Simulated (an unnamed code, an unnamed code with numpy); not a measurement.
# SrO under uniaxial strain along [110], part 3 of 3

How do the gap, the valleys and the masses of SrO change under stress along [110]? The cell was relaxed beforehand at this level; its volume lies 1.6 % over that of the starting entry.

unnamed code; DFT r2SCAN, scalar-relativistic, plane waves, PAW; PAW set soft_1.

So far, gap on the ground-state mesh (eV): step 2 (tight relaxation) 3.80; step 10 (band edges, strain -1 %) 3.77; step 12 (band edges, strain +1 %) 3.77; step 14 (band edges, strain -1.5 %) 3.75; step 16 (band edges, strain +1.5 %) 3.76.

The database entry behind the starting cell differs from later determinations by our own check (about 0.5 % short), so it need not match the best structure at ambient conditions.

## Step 18: Band edges, strain -2 %

Input file input.yaml:

```yaml
crystal:
  lattice:
    - [-0.0340230302, 2.5624890516, 2.5890786903]
    - [2.5624890516, -0.0340230302, 2.5890786903]
    - [2.5284660214, 2.5284660214, 0.0]
  atoms:
    - { symbol: Sr, position: [0.5, 0.5, 0.5] }
    - { symbol: O, position: [0.0, 0.0, 0.0] }
kpoints:
  mp_grid: { grid: [6, 6, 6] }
hamiltonian:
  xc: r2scan
  pseudopotentials: { kind: paw, paw: { folder: soft_1 } }
scf:
  occupations: { method: gaussian, width: 0.01 }
  n_extra_bands: 8
output:
  eigenvalues: true
  eigenstates:
    kpoints:
      - [0.0, 0.5, 0.5]
      - [-4.3319e-05, 0.503262662, 0.503219343]
      - [0.003262662, 0.499956681, 0.503219343]
      - [0.003296517, 0.503296517, 0.5]
      - [0.002276419, 0.502276419, 0.504552838]
      - [-0.002337682, 0.502337682, 0.5]
      - [0.002300358, 0.50463804, 0.502276419]
      - [-0.002361621, 0.499976061, 0.502276419]
      [... 257 more points cut here ...]
basis:
  ecutwfc: 600.0
checkpoint:
  read: start.run
  write: ck
  compress: false
  write_wavefunctions: false
  write_every: 100000
```

Run with:

```
$ dft run input.yaml --threads 4 --pin off --max-ram 9216MiB --backend cpu --events-out ev --progress --plain --runs-dir out
```

Numbers of over 12 decimals in the logs are rounded to 6 here.

The log of the run:

```text
[...]
Crystal: 2 atoms, lattice volume = 33.996 Å³
Basis set: ecut = 600 eV, 1139 PW (Γ), exchange–correlation on 120×120×120 points (64 copies of the dense FFT grid, shifted against one another)
Bands: 16, of which v1, the nominal top of the filled ones, is band 8 counted from 1 (7 counted from 0)
Symmetry: 8 space group operations
[...]
k-points: 46 of 216
[...]
--- Band table (eV; the first three rows and the last of 46) ---
  k-point 0: bands = [... 4 lower, -6.7208, 7.6069, 7.6164, 7.6737, 12.2871, 14.3263, 14.4128, 14.6651, ... 4 higher]
  k-point 1: bands = [... 4 lower, -6.3873, 6.9662, 7.2815, 7.3175, 13.4415, 14.2768, 14.8750, 15.0726, ... 4 higher]
  k-point 2: bands = [... 4 lower, -5.9534, 5.9559, 6.7016, 6.7751, 14.4110, 15.5912, 16.2289, 16.4829, ... 4 higher]
  k-point 45: bands = [... 4 lower, -7.0598, 7.1911, 7.5403, 7.6041, 11.4500, 16.2015, 18.6562, 18.6604, ... 4 higher]
[key lines of the parts left out:]
SCF converged after 3 iterations
Free energy (F): -4127.068294 eV
Fermi energy:    9.541908 eV
```

It took 5 s on 4 threads of AMD EPYC 7R43, shared host; peak memory 0.57 GiB; 19 s of CPU time.

Principal masses from central differences at 0.008 and 0.03 1/Å; none where several bands meet, where no mass tensor could be fitted or where the gap at the point is too small for a parabola. Band extrema:

| band | point | k1 | k2 | k3 | valleys in the zone | degeneracy | E - E_VBM (eV) | direct gap there (eV) | m1 (m_e) | m2 (m_e) | m3 (m_e) | DOS mass of one valley (m_e) | conductivity mass (m_e) | non-parabolicity (1/eV) |
| --- | --- | --- | --- | --- | --- | --- | --- | --- | --- | --- | --- | --- | --- | --- |
| conduction | X | 0 | 0.5 | 0.5 | 2 | 1 | 3.736 | 3.837 | 0.396 | 0.403 | 1.19 | 0.574 | 0.512 | - |
| conduction | X | 0.5 | 0.5 | 0 | 1 | 1 | 3.776 | 3.846 | 0.385 | 0.412 | 1.2 | 0.575 | 0.512 | - |
| valence | Γ | 0 | 0 | 0 | 1 | 1 | 0 | 4.613 | 0.483 | 1.03 | 4.67 | 1.32 | 0.92 | - |
| valence | X | 0 | 0.5 | 0.5 | 2 | 1 | -0.1011 | 3.837 | 0.507 | 1.78 | 7.62 | 1.9 | 1.13 | - |
| valence | X | 0.5 | 0.5 | 0 | 1 | 1 | -0.0696 | 3.846 | 0.586 | 1.18 | 9.3 | 1.86 | 1.13 | - |

The gap is 3.736 eV, -62 meV against the first member of the series.

## Step 19: Cell, strain +2 %

The cell differs from the one that the last finished run ended in (a 3.643 → 3.655 Å, b 3.643 → 3.655 Å, c 3.576 → 3.722 Å, α 60.6 → 59.4°, β 60.6 → 59.4°, γ 60.5 → 59.5°).

input.yaml, the sections that differ from step 18:

```yaml
crystal:
  lattice:
    - [0.0330859392, 2.5985827769, 2.5698057977]
    - [2.5985827769, 0.0330859392, 2.5698057977]
    - [2.6316687161, 2.6316687161, 0.0]
  atoms:
    - { symbol: Sr, position: [0.5, 0.5, 0.5] }
    - { symbol: O, position: [0.0, 0.0, 0.0] }
scf:
  occupations: { method: gaussian, width: 0.02 }
output:
  forces: true
  stress: true
  eigenvalues: true
# kpoints, hamiltonian, basis: as in step 18
# checkpoint: removed
```

The log of the run:

```text
[...]
Crystal: 2 atoms, lattice volume = 34.700 Å³
Basis set: ecut = 600 eV, 1179 PW (Γ), exchange–correlation on 120×120×120 points (64 copies of the dense FFT grid, shifted against one another)
Bands: 12, of which v1, the nominal top of the filled ones, is band 8 counted from 1 (7 counted from 0)
Symmetry: 8 space group operations
[...]
k-points: 46 of 216
[...]
--- Band table (eV; the first three rows and the last of 46) ---
  k-point 0: bands = [... 4 lower, -7.0438, 7.3719, 7.4273, 7.4338, 11.9127, 14.0162, 14.2489, 14.3286]
  k-point 1: bands = [... 4 lower, -6.6901, 6.7269, 7.1084, 7.1431, 13.0139, 13.9145, 14.6735, 14.8489]
  k-point 2: bands = [... 4 lower, -6.2311, 5.7544, 6.5760, 6.6471, 14.0665, 15.1413, 15.8913, 16.1050]
  k-point 45: bands = [... 4 lower, -7.3866, 7.0195, 7.2774, 7.3407, 11.1805, 15.8245, 18.2782, 18.2999]
[key lines of the parts left out:]
SCF converged after 7 iterations
Free energy (F): -4127.068640 eV
Fermi energy:    9.307131 eV
P = ⅓ Tr σ = -0.9248 GPa (-9.248 kbar)
```

Wall time 2 s (4 threads); peak memory 0.55 GiB.

With a free strain of -0.56 % and -0.40 %, built into this cell, the stress on the free axes is gone.

## Step 20: Band edges, strain +2 %

input.yaml, the sections that differ from step 19:

```yaml
scf:
  occupations: { method: gaussian, width: 0.01 }
  n_extra_bands: 8
output:
  eigenvalues: true
  eigenstates:
    kpoints:
      - [0.0, 0.5, 0.5]
      - [4.2126e-05, 0.503308618, 0.503350745]
      - [0.003308618, 0.500042126, 0.503350745]
      - [0.003271978, 0.503271978, 0.5]
      - [0.002369334, 0.502369334, 0.504738669]
      - [-0.002309759, 0.502309759, 0.5]
      - [0.002343426, 0.504653185, 0.502369334]
      - [-0.00228385, 0.500025908, 0.502369334]
      [... 257 more points cut here ...]
checkpoint:
  read: start.run
  write: ck
  compress: false
  write_wavefunctions: false
  write_every: 100000
# crystal, kpoints, hamiltonian, basis: as in step 19
```

The log of the run:

```text
[...]
Crystal: 2 atoms, lattice volume = 34.700 Å³
Basis set: ecut = 600 eV, 1179 PW (Γ), exchange–correlation on 120×120×120 points (64 copies of the dense FFT grid, shifted against one another)
Bands: 16, of which v1, the nominal top of the filled ones, is band 8 counted from 1 (7 counted from 0)
Symmetry: 8 space group operations
[...]
k-points: 46 of 216
[...]
--- Band table (eV; the first three rows and the last of 46) ---
  k-point 0: bands = [... 4 lower, -7.0439, 7.3719, 7.4273, 7.4337, 11.9127, 14.0161, 14.2489, 14.3286, ... 4 higher]
  k-point 1: bands = [... 4 lower, -6.6902, 6.7269, 7.1083, 7.1431, 13.0139, 13.9145, 14.6734, 14.8489, ... 4 higher]
  k-point 2: bands = [... 4 lower, -6.2311, 5.7543, 6.5759, 6.6471, 14.0665, 15.1413, 15.8912, 16.1049, ... 4 higher]
  k-point 45: bands = [... 4 lower, -7.3866, 7.0195, 7.2773, 7.3406, 11.1805, 15.8245, 18.2782, 18.2999, ... 4 higher]
[key lines of the parts left out:]
SCF converged after 3 iterations
Free energy (F): -4127.068640 eV
Fermi energy:    9.307108 eV
```

Wall time 5.8 s (4 threads); peak memory 0.57 GiB; 21 s of CPU time.

Principal masses from central differences at 0.008 and 0.03 1/Å; none where several bands meet, where no mass tensor could be fitted or where the gap at the point is too small for a parabola; none for the valence maximum, since another band lies close below it and the curvature changes within a few kT or between the two step lengths. Band extrema:

| band | point | k1 | k2 | k3 | valleys in the zone | degeneracy | E - E_VBM (eV) | direct gap there (eV) | m1 (m_e) | m2 (m_e) | m3 (m_e) | DOS mass of one valley (m_e) | conductivity mass (m_e) | non-parabolicity (1/eV) |
| --- | --- | --- | --- | --- | --- | --- | --- | --- | --- | --- | --- | --- | --- | --- |
| conduction | X | 0 | 0.5 | 0.5 | 2 | 1 | 3.791 | 3.873 | 0.401 | 0.408 | 1.19 | 0.58 | 0.519 | - |
| conduction | X | 0.5 | 0.5 | 0 | 1 | 1 | 3.747 | 3.84 | 0.393 | 0.42 | 1.19 | 0.581 | 0.52 | - |
| valence | Γ | 0 | 0 | 0 | 1 | 1 | 0 | 4.479 | - | - | - | - | - | - |
| valence | X | 0 | 0.5 | 0.5 | 2 | 1 | -0.0817 | 3.873 | 0.509 | 1.77 | 10 | 2.08 | 1.14 | - |
| valence | X | 0.5 | 0.5 | 0 | 1 | 1 | -0.0931 | 3.84 | 0.601 | 1.27 | 8.8 | 1.89 | 1.17 | - |

The gap is 3.747 eV, -52 meV against the first member of the series.

## Step 21: The series

This step: DFT r2SCAN, scalar-relativistic, plane waves, PAW; PAW set soft_1 (unnamed code with numpy post-processing).

Strain along 110 imposed, the two axes across it free; first free axis [1-10], second 001. Series, by row:

| imposed strain | strain of the first free axis | strain of the second free axis | pressure (GPa) | volume (Å³/atom) | gap (eV) | VBM | CBM | electron conductivity mass (m_e) | hole conductivity mass (m_e) | next valence level below the top (eV) | next conduction valley above the bottom (eV) |
| --- | --- | --- | --- | --- | --- | --- | --- | --- | --- | --- | --- |
| -0.02 | 0.00637 | 0.00349 | 0.99 | 17 | 3.736 | Γ | X (0,0.5,0.5) | 0.512 | 0.92 | 0.0573 | 0.0399 |
| -0.015 | 0.00471 | 0.00266 | 0.74 | 17.04 | 3.753 | Γ | X (0,0.5,0.5) | 0.513 | 0.926 | 0.0428 | 0.0303 |
| -0.01 | 0.00302 | 0.00187 | 0.49 | 17.09 | 3.769 | Γ | X (0,0.5,0.5) | 0.513 | - | 0.0282 | 0.0209 |
| -0.005 | 0.00151 | 9.40e-4 | 0.24 | 17.13 | 3.784 | Γ | X (0,0.5,0.5) | 0.517 | - | 0.0141 | 0.0105 |
| 0 | 0 | 0 | 0 | 17.18 | 3.799 | Γ | X (0,-0.5,-0.5) | 0.515 | 1.43 | - | 0.7884 |
| 0.005 | -0.00151 | -9.40e-4 | -0.24 | 17.22 | 3.787 | Γ | X (0.5,0.5,0) | 0.519 | 1.53 | 0.0017 | 0.0105 |
| 0.01 | -0.00302 | -0.00187 | -0.47 | 17.26 | 3.774 | Γ | X (0.5,0.5,0) | 0.516 | - | 0.0031 | 0.0212 |
| 0.015 | -0.0043 | -0.00294 | -0.7 | 17.31 | 3.76 | Γ | X (0.5,0.5,0) | 0.515 | - | 0.0051 | 0.0329 |
| 0.02 | -0.00565 | -0.00398 | -0.92 | 17.35 | 3.747 | Γ | X (0.5,0.5,0) | 0.52 | - | 0.0065 | 0.0445 |

## Step 22: What came out

```yaml
strain_minus_2: gap 3.736 eV, electron conductivity mass 0.512 mₑ
strain_minus_1p5: gap 3.753 eV, electron conductivity mass 0.513 mₑ
strain_minus_1: gap 3.769 eV, electron conductivity mass 0.513 mₑ
strain_minus_0p5: gap 3.784 eV, electron conductivity mass 0.517 mₑ
strain_plus_0: gap 3.799 eV, electron conductivity mass 0.515 mₑ
strain_plus_0p5: gap 3.787 eV, electron conductivity mass 0.519 mₑ
strain_plus_1: gap 3.774 eV, electron conductivity mass 0.516 mₑ
strain_plus_1p5: gap 3.760 eV, electron conductivity mass 0.515 mₑ
strain_plus_2: gap 3.747 eV, electron conductivity mass 0.52 mₑ
```

**Reading.** Under compression the gap changes by -31 meV for each per cent of compression (line through 5 points, worst residual 1 meV). Under tension the gap changes by -26 meV for each per cent of tension (line through 5 points, worst residual 1 meV). At small strain [1-10] responds with -0.30 times the imposed strain, and [001] with -0.19 times. The strain splits the valence top: the next level lies 28 meV below it at -1 % and 3 meV below it at +1 %. Without spin–orbit coupling, spacings that are not well above its splitting, and the hole masses, are not those of the real crystal. The structure type is kept, and no dislocations or phase changes relieve the strain. Valleys keep the names that they have in the unstrained crystal. The electron mass in the table averages three directions; which valleys are lowest decides the masses in and across the plane. Masses in the series are curvatures where the edge is a single band and thermal averages where it is degenerate or crowded, so they are not all alike in kind. Semilocal functionals usually give gaps that are too small, and light masses that are too light along with them. Spin–orbit coupling is left out, which can shift and split bands of the heavier elements. Principal masses come from a fit over all directions and scatter against single directions by up to about 15 % where the bands are not parabolic. The PAW files were made for PBE, whichever functional acts on the valence electrons.

[Launcher and loader lines and one remark on files are left out of these logs.]

[Logs are printed without paths, hosts, clocks, repeated set-up lines and the standing remarks that a program may print on its own settings, such as how far it seeks lower states.]

[Hosts, paths, dates, database ids (printed as entryN), source tags and the programs' standing remarks are cut or masked in the printed files.]
